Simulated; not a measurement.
# The g tensor of RbVF3, calculated

What g values does RbVF3 have, along which axes, and how far do they hang on the level of theory?

Calculated with an electronic-structure code; DFT, PBE+U, plane-wave PAW, PAW set soft_2, collinear spin, scalar-relativistic.

## (1) Set-up

It takes space group Pm-3m (No. 221, cubic). Conventional cell: a = 4.182 Å, b = 4.182 Å, c = 4.182 Å, α = 90.00°, β = 90.00°, γ = 90.00°. Nearest to Rb lie 12 F at 2.96 Å. Nearest to V lie 6 F at 2.09 Å. Nearest to F lie 2 V at 2.09 Å and 4 Rb at 2.96 Å. Farther neighbours and most contacts between anions are not listed.

As a file:

```cif
data_structure
_symmetry_space_group_name_H-M 'Pm-3m'
_symmetry_Int_Tables_number 221
_cell_length_a 4.1820
_cell_length_b 4.1820
_cell_length_c 4.1820
_cell_angle_alpha 90.000
_cell_angle_beta 90.000
_cell_angle_gamma 90.000
_cell_volume 73.14
loop_
_atom_site_label
_atom_site_type_symbol
_atom_site_symmetry_multiplicity
_atom_site_Wyckoff_symbol
_atom_site_fract_x
_atom_site_fract_y
_atom_site_fract_z
_atom_site_occupancy
Rb1 Rb 1 a 0.00000 0.00000 0.00000 1
V1 V 1 b 0.50000 0.50000 0.50000 1
F1 F 3 c 0.50000 0.00000 0.50000 1
```

The structure is an entry of the Crystallography Open Database, the ideal cubic form, which may be a high-temperature or averaged one.

The primitive cell that is run holds one V ion, whose images are parallel to it.

## (2) Spin density and spin-orbit coupling

One collinear run gives the spin density, also at the nuclei; a second pass then couples the two spin channels by spin-orbit coupling for several directions of the moment, which gives orbital moments and direction energies. U = 3 eV on V is meant to offset the tendency of semilocal functionals to spread the spin.

The input, input.yaml:

```yaml
crystal:
  lattice:
    - [4.182, 0.0, 0.0]
    - [0.0, 4.182, 0.0]
    - [0.0, 0.0, 4.182]
  atoms:
    - { symbol: Rb, position: [0.0, 0.0, 0.0] }
    - { symbol: V, position: [0.5, 0.5, 0.5], spin: 3.0 }
    - { symbol: F, position: [0.5, 0.0, 0.5] }
    - { symbol: F, position: [0.0, 0.5, 0.5] }
    - { symbol: F, position: [0.5, 0.5, 0.0] }
magnetization:
  spin_polarized: true
kpoints:
  mp_grid: { grid: [4, 4, 4] }
scf:
  lower_state_search: "off"
  occupations: { method: fermi_dirac, width: 0.01 }
hamiltonian:
  xc: pbe
  hubbard: [{ species: V, l: d, u_eff: 3 }]
output:
  efg:
    contact_densities: true
    quadrupole_moments_barn: { Rb: 0.1335, V: -0.052 }
  forces: true
  eigenstates:
    nscf_kmesh: { grid: [4, 4, 4] }
    top_band: c43
    magnetocrystalline_anisotropy:
      directions:
# [... lines on directions and stored grids left out ...]
```

Run with:

```sh
dft run input.yaml --threads 2 --pin off --max-ram 5120MiB --backend cpu --events-out ev --progress --plain --runs-dir out
```

Numbers of over 12 decimals in the logs are rounded to 6 here.

What it wrote:

```text
[...]
Rb: output.efg is read without spin–orbit coupling, which moves field gradients at and beside such atoms by some per cent and up to a factor of two; PAW files take it under magnetization.noncollinear and magnetization.spin_orbit
Engine: dft, aarch64-unknown-linux-gnu
Pseudopotentials: kind: paw
Pseudopotential: Rb, paw, valence charge 9, recommended cutoff 420 eV (normal), Rb.paw
Pseudopotential: V, paw, valence charge 13, recommended cutoff 420 eV (normal), V.paw
Pseudopotential: F, paw, valence charge 7, recommended cutoff 420 eV (normal), F.paw
Functional definition: PBE
  parameter kappa = 0.804
  parameter beta = 0.066725
  exchange = pbe_x(kappa = kappa, mu = beta*pi^2/3)
  correlation = pbe_c(beta = beta)
Crystal: 5 atoms, lattice volume = 73.140 Å³
Basis set: ecut = 420 eV, 1365 PW (Γ), exchange–correlation on 60×60×60 points (8 copies of the dense FFT grid, shifted against one another)
Bands: 28, of which v1, the nominal top of the filled ones, is band 22 counted from 1 (21 counted from 0)
Symmetry: 48 space group operations
Space group: Pm-3m (ITA 221), of the structure as read, at distance tolerance 4.2e-5 Å
Magnetic group: BNS 221.92 (UNI 1594), of the structure as read, at distance tolerance 4.2e-5 Å
k-points: 10 of 64
Non-local potential: Rb, projectors of the file, l = 0: 3, l = 1: 2, l = 2: 2
Non-local potential: V, projectors of the file, l = 0: 3, l = 1: 2, l = 2: 3, l = 3: 1
Non-local potential: F, projectors of the file, l = 0: 2, l = 1: 2, l = 2: 1
PAW form: soft (Blöchl's): semilocal exchange-correlation on the pseudo side does not see the compensation charge
PAW one-centre angular grid: Rb, 110 points (default); XC on 64 Gauss nodes
PAW one-centre angular grid: V, 590 points (default); XC on 64 Gauss nodes
PAW one-centre angular grid: F, 110 points (default); XC on 64 Gauss nodes
Initial density: superposition of atomic densities (chi_scale 0.1, normalization cell, long waves kept (reshape's long-wave potential 0.00 eV rms))
Starting moments: Σ|m| = 3 μB on 1 of 5 sites
Initial wavefunctions: pseudopotential atomic-orbital guess
Functional: x = pbe(κ = 0.804, μ = 0.219515), c = pbe(β = 0.066725)
SCF iter   1: F=—  HF=-8616.641636 eV  |F-HF|=—  |Δ(HF+E_count)|=         —  Δρ=1.85e-1 (↑1.85e-1 ↓1.14e-1)  dr2=6.35e1  dr2_m=1.41e0  M=3.321 μB ∫|m|=3.941 μB  β_m=0.30  ethr=3.10e-3  ⟨swp⟩=6.5  Hψ=2358  notcnv=0
preconditioner: auto → Kerker (q_TF=auto, 2.497 Å⁻¹)  [metal: Δε(μ)=0.018 eV  Ē_g=11.628 eV  σ=0.010 eV  W_gap=0.38  n_scr=18 (ndim 8)  ℏωp=24.9 eV  f_vac=0.000  D(μ)=10.18/eV (n_scr^D=170)]
spin=Collinear: Kerker preconditioning applied to the charge; magnetization (m = ρ↑ − ρ↓) channel mixes plain (no charge-response kernel on spin).
SCF iter   2: F=—  HF=-8607.950102 eV  |F-HF|=—  |Δ(HF+E_count)|=    8.69e0  Δρ=4.10e-2 (↑4.10e-2 ↓2.23e-2)  dr2=2.35e0  dr2_m=2.14e-1  M=3.000 μB ∫|m|=3.214 μB  β_m=0.30  ethr=3.10e-3  ⟨swp⟩=3.8  Hψ=1416  notcnv=0  defer=32
preconditioner: auto → Resta (q_TF=auto, 2.497 Å⁻¹)  ε∞=4.2  [insulator: Δε(μ)=0.045 eV  Ē_g=13.968 eV  σ=0.010 eV  W_gap=0.81  n_scr=18 (ndim 8)  ℏωp=24.9 eV  f_vac=0.000  D(μ)=1.53/eV (n_scr^D=6)  ε∞_Penn≈4.2]
spin=Collinear: Resta preconditioning applied to the charge; magnetization (m = ρ↑ − ρ↓) channel mixes plain (no charge-response kernel on spin).
SCF iter   3: F=—  HF=-8608.218038 eV  |F-HF|=—  |Δ(HF+E_count)|=   2.68e-1  Δρ=2.94e-2 (↑2.94e-2 ↓1.57e-2)  dr2=1.02e0  dr2_m=1.26e-1  M=3.000 μB ∫|m|=3.149 μB  β_m=0.30  ethr=3.10e-3  ⟨swp⟩=2.7  Hψ=750  notcnv=0  defer=35
Mixer restart at iter 3: flushing history
spin-set hold released at iteration 3 (the charge has settled, or the pull on large starting moments outlasts its swing): the magnetisation degrees of freedom join the quasi-Newton model from the next iteration; the mixer history was flushed
SCF iter   4: F=—  HF=-8608.452379 eV  |F-HF|=—  |Δ(HF+E_count)|=   2.34e-1  Δρ=2.21e-2 (↑2.21e-2 ↓1.17e-2)  dr2=5.23e-1  dr2_m=7.42e-2  M=3.000 μB ∫|m|=3.113 μB  β_m=0.65  ethr=2.37e-3  ⟨swp⟩=2.0  Hψ=697  notcnv=0  defer=37
SCF iter   5: F=—  HF=-8608.810115 eV  |F-HF|=—  |Δ(HF+E_count)|=   3.58e-1  Δρ=4.75e-3 (↑3.53e-3 ↓4.75e-3)  dr2=2.96e-2  dr2_m=6.68e-4  M=3.000 μB ∫|m|=3.053 μB  β_m=0.65  ethr=1.22e-3  ⟨swp⟩=3.0  Hψ=1161  notcnv=0  defer=31
SCF iter   6: F=—  HF=-8608.809168 eV  |F-HF|=—  |Δ(HF+E_count)|=   9.47e-4  Δρ=2.52e-3 (↑2.52e-3 ↓1.63e-3)  dr2=8.46e-3  dr2_m=3.68e-4  M=3.000 μB ∫|m|=3.049 μB  β_m=0.71  ethr=6.87e-5  ⟨swp⟩=2.6  Hψ=1158  notcnv=0  defer=31
SCF iter   7: F=—  HF=-8608.810448 eV  |F-HF|=—  |Δ(HF+E_count)|=   1.28e-3  Δρ=8.49e-4 (↑8.49e-4 ↓5.48e-4)  dr2=1.05e-3  dr2_m=8.35e-5  M=3.000 μB ∫|m|=3.049 μB  β_m=0.77  ethr=1.97e-5  ⟨swp⟩=2.9  Hψ=894  notcnv=0  defer=31
SCF iter   8: F=—  HF=-8608.810918 eV  |F-HF|=—  |Δ(HF+E_count)|=   4.71e-4  Δρ=2.11e-4 (↑2.11e-4 ↓1.46e-4)  dr2=7.76e-5  dr2_m=2.33e-6  M=3.000 μB ∫|m|=3.048 μB  β_m=0.78  ethr=2.45e-6  ⟨swp⟩=2.6  Hψ=946  notcnv=0  defer=31
SCF iter   9: F=—  HF=-8608.810968 eV  |F-HF|=—  |Δ(HF+E_count)|=   4.96e-5  Δρ=3.85e-5 (↑3.85e-5 ↓3.31e-5)  dr2=2.49e-6  dr2_m=6.37e-8  M=3.000 μB ∫|m|=3.048 μB  β_m=0.87  ethr=1.81e-7  ⟨swp⟩=2.1  Hψ=968  notcnv=0  defer=31
iter 10 met the thresholds in force, and the SCF goes on: an eigenvalue changes by 0.30 meV, over its tolerance of 0.07 meV (output.eigenvalues, Limitations)
SCF iter  10: F=-8608.810973 eV  HF=-8608.810972 eV  |F-HF|=1.51e-7  |Δ(HF+E_count)|=   4.45e-6  Δρ=6.68e-6 (↑6.68e-6 ↓5.19e-6)  dr2=6.47e-8  dr2_m=2.70e-9  M=3.000 μB ∫|m|=3.048 μB  β_m=0.93  ethr=2.33e-10  ⟨swp⟩=13.4  Hψ=4298  notcnv=0
iter 11 met the thresholds in force, and the SCF goes on: an eigenvalue changes by 0.059 meV, over its tolerance of 0.055 meV (output.eigenvalues, Limitations)
SCF iter  11: F=-8608.810973 eV  HF=-8608.810973 eV  |F-HF|=6.88e-9  |Δ(HF+E_count)|=   1.69e-7  Δρ=1.33e-6 (↑1.33e-6 ↓1.31e-6)  dr2=2.75e-9  dr2_m=1.84e-10  M=3.000 μB ∫|m|=3.048 μB  β_m=1.00  ethr=1.51e-10  ⟨swp⟩=5.9  Hψ=3257  notcnv=0
Mixer restart at iter 11: flushing history
SCF iter  12: F=-8608.810973 eV  HF=-8608.810973 eV  |F-HF|=3.00e-9  |Δ(HF+E_count)|=   9.20e-9  Δρ=1.52e-6 (↑1.52e-6 ↓9.72e-7)  dr2=3.19e-9  dr2_m=7.56e-11  M=3.000 μB ∫|m|=3.048 μB  ethr=6.40e-12  ⟨swp⟩=5.2  Hψ=3007  notcnv=0
SCF 1 converged in 12 iterations: F = -8608.810973 eV  dr2 = 3.19e-9
  greatest PAW one-centre occupation: 1.001 electrons in one spin orbital (limit 2), on the V atom at site 1 (counted from 0), in its partial waves of l = 1
NSCF: frozen V_eff on 10 k-points
Magnetocrystalline anisotropy: 0 of 10 k-points coupled
Magnetocrystalline anisotropy: 10 of 10 k-points coupled
WARN: output.eigenstates.magnetocrystalline_anisotropy: its error can be most of it. The directions' energies differ by 1.23e-9 eV, and taking the induced magnetisation to first order in the spin–orbit coupling leaves an estimated error of 5.25e-8 eV. Compare self-consistent runs with magnetization.spin_orbit
SCF converged after 12 iterations
an eigenvalue changed by more than its tolerance at an iteration that met the thresholds in force, so the SCF went on 2 times, its first undamped step at iteration 11: the last check found none over its tolerance
Magnetization: 3.0000 μB (23.0000 up, 20.0000 down)
Absolute magnetization: 3.0495 μB (∫|ρ↑−ρ↓|, with the PAW one-centre terms)
Spin contamination: 0.0035 ħ² per cell (⟨S²⟩ above its minimum at these occupations)
Per-site moments (μB) at R_I (Å): [(0.0039012, 1.219812), (2.261261, 0.862538), (0.022020, 0.862538), (0.022020, 0.862538), (0.022020, 0.862538)]
Free energy (F): -8608.810973 eV
Harris-Foulkes:  -8608.810973 eV  (|F-HF|=3.00e-9)
Internal energy: -8608.810973 eV  (E = F + TS)
E sigma→0 (E₀):  -8608.810973 eV
Fermi energy:    9.276638 eV
[...]
--- Forces (eV/Å), atoms counted from 1 ---
  atom   1  Rb    -0.00000000     0.00000000    -0.00000000
  atom   2  V      0.00000000     0.00000000     0.00000000
  atom   3  F     -0.00000000    -0.00000000    -0.00000000
  atom   4  F      0.00000000    -0.00000000    -0.00000000
  atom   5  F     -0.00000000    -0.00000000     0.00000000
  max |Σ_I F_I| component: 4.25e-29 eV/Å
--- PAW observables at the nuclei: V_zz in 10²¹ V/m², potentials from the cell's mean, atoms counted from 1 ---
  atom   1  Rb V_zz =    -0.000000   η = 0.0000   by run symmetry: forbidden   C_q = -0.0000 MHz
            electrostatic potential = -5307.378847 V   contact ρ = 361969.145419 e/Å³   contact ρ_s (e/Å³): all electrons +0.004926, valence +0.004798
  atom   2  V  V_zz =    +0.000000   η = 0.0000   by run symmetry: forbidden   C_q = -0.0000 MHz
            electrostatic potential = -2690.182338 V   contact ρ = 65986.690227 e/Å³   contact ρ_s (e/Å³): all electrons -3.042740, valence +1.339481
  atom   3  F  V_zz =    +7.858942   η = 0.0000   by run symmetry: allowed
            electrostatic potential = -738.680385 V   contact ρ = 3126.204326 e/Å³   contact ρ_s (e/Å³): all electrons -0.058738, valence -0.024882
  atom   4  F  V_zz =    +7.858942   η = 0.0000   by run symmetry: allowed
            electrostatic potential = -738.680385 V   contact ρ = 3126.204326 e/Å³   contact ρ_s (e/Å³): all electrons -0.058738, valence -0.024882
  atom   5  F  V_zz =    +7.858942   η = 0.0000   by run symmetry: allowed
            electrostatic potential = -738.680385 V   contact ρ = 3126.204326 e/Å³   contact ρ_s (e/Å³): all electrons -0.058738, valence -0.024882
--- Band table (eV; the first three rows and the last of 20) ---
[...]
Occupation matrices written to <dir>
```

It took 94 s on 2 threads of Arm Neoverse N1, shared host; peak memory 0.4 GiB.

The cell carries 3.00 μB, S = 3/2 on each ion. V (atom 2) has 6 F at 2.09 Å round it and 2.26 μB in its sphere.

From the anisotropy table, summed over the spheres:

```
direction  energy (meV)  orbital moment (μB)  on atom 2 (μB)
  [1 0 0]        0.0000              -0.0400         -0.0418
  [0 1 0]        0.0000              -0.0400         -0.0418
  [0 0 1]        0.0000              -0.0400         -0.0418
  [1 1 0]        0.0000              -0.0400         -0.0418
  [1 0 1]        0.0000              -0.0400         -0.0418
  [0 1 1]        0.0000              -0.0400         -0.0418
  [1 1 1]        0.0000              -0.0400         -0.0418
```

With g(n) = 2.0023 + L(n)/S, L and S summed over the cell's ions (S = 3/2), fitted to a symmetric tensor and averaged over the point group, the principal values are:

g = 1.9757, isotropic.

The direction energies per ion, fitted to a tensor and divided by S(S − 1/2), give D = 0.

Isotropic hyperfine couplings from the spin density at the nuclei:

| atom | nucleus | atoms with this value | A_iso (MHz) |
| --- | --- | --- | --- |
| 2 | ⁵¹V | 1 | -176.7 |
| 3 | ¹⁹F | 3 | -12.2 |
| 1 | ⁸⁷Rb | 1 | 0.4 |

The ion's own value rests on core polarisation and comes out too small in this program at this level.

## (3) The ladder

No level is known beforehand to be right for these quantities, so the functional, U, numerical settings and the datasets are varied. All functionals run on PAW datasets made for PBE.

Times are on 2 threads of Arm Neoverse N1, shared host.

```csv
run,mesh,time,moment (μB),g₁,g₂,g₃,D (MHz),A_iso ⁵¹V (MHz),A_iso ¹⁹F (MHz)
PBE+U V 3 eV,4×4×4,94 s,3.00,1.9757,1.9757,1.9757,0,-176.7,-12.2
PBE,4×4×4,68 s,3.00,1.9771,1.9771,1.9771,0,-176.9,-9.3
LDA,4×4×4,20 s,3.00,1.9690,1.9690,1.9690,0,-157.7,-35.1
PBE+U V 4 eV,4×4×4,68 s,3.00,1.9751,1.9751,1.9751,0,-176.5,-12.7
"PBE+U V 3 eV, smearing 0.05 eV",4×4×4,68 s,3.00,1.9757,1.9757,1.9757,0,-176.7,-12.2
"PBE+U V 3 eV, JTH datasets",4×4×4,54 s,3.00,1.9758,1.9758,1.9758,0,-175.3,-12.6
```

## (4) Outcome

```json
{"spin": "S = 3/2 on V (as for V²⁺ d³), 6 F at 2.09 Å", "g": "1.9757 (isotropic)", "D": "0", "A_iso on V, atom 2": "-176.7 MHz (⁵¹V)", "A_iso on F, atom 3": "-12.2 MHz (¹⁹F), unsettled: -35.1 to -9.3 over the runs", "A_iso on Rb, atom 1": "0.4 MHz (⁸⁷Rb), unsettled: -3.8 to 0.8 over the runs"}
```

**Reading.** As a paramagnet of local spins, RbVF3 has S = 3/2 on each ion and g = 1.9757 (isotropic), with D = 0 by symmetry (PBE+U V 3 eV); the run puts the contact coupling on V at -177 MHz. The shift is negative: in a shell less than half full the orbital moment opposes the spin. The mean g shift is -0.025 at U = 0 eV, -0.027 at U = 3 eV and -0.027 at U = 4 eV. The run with smearing 0.05 eV moves g by less than 0.0001. Over the levels the principal g values move by up to 0.0081. Other datasets (JTH, at their own cutoff of 1500 eV) move it by 0.0002. Orbital moments are counted in the atomic spheres alone. The contact coupling of a d ion comes from core polarisation, which the runs underestimate, at times by more than half, by the functional and perhaps by the program's treatment of the core; the orbital part of the hyperfine coupling isn't included. The parallel pattern is a device, not a claim about the crystal's order. In it the couplings also hold the fields sent by neighbouring ions, which cancel in part in other patterns, so they aren't those of a dilute ion.

[Logs are printed without paths, hosts, clocks, repeated set-up lines and the standing remarks that a program may print on its own settings, such as how far it seeks lower states.]

[Hosts, paths, dates, database ids (printed as entryN), source tags and the programs' standing remarks are cut or masked in the printed files.]

[A later check with an all-electron program, on Mn²⁺ in one crystal, gave about the same coupling, so for Mn the shortfall against experiment is probably not the program's treatment of the core; other ions were not checked so.]
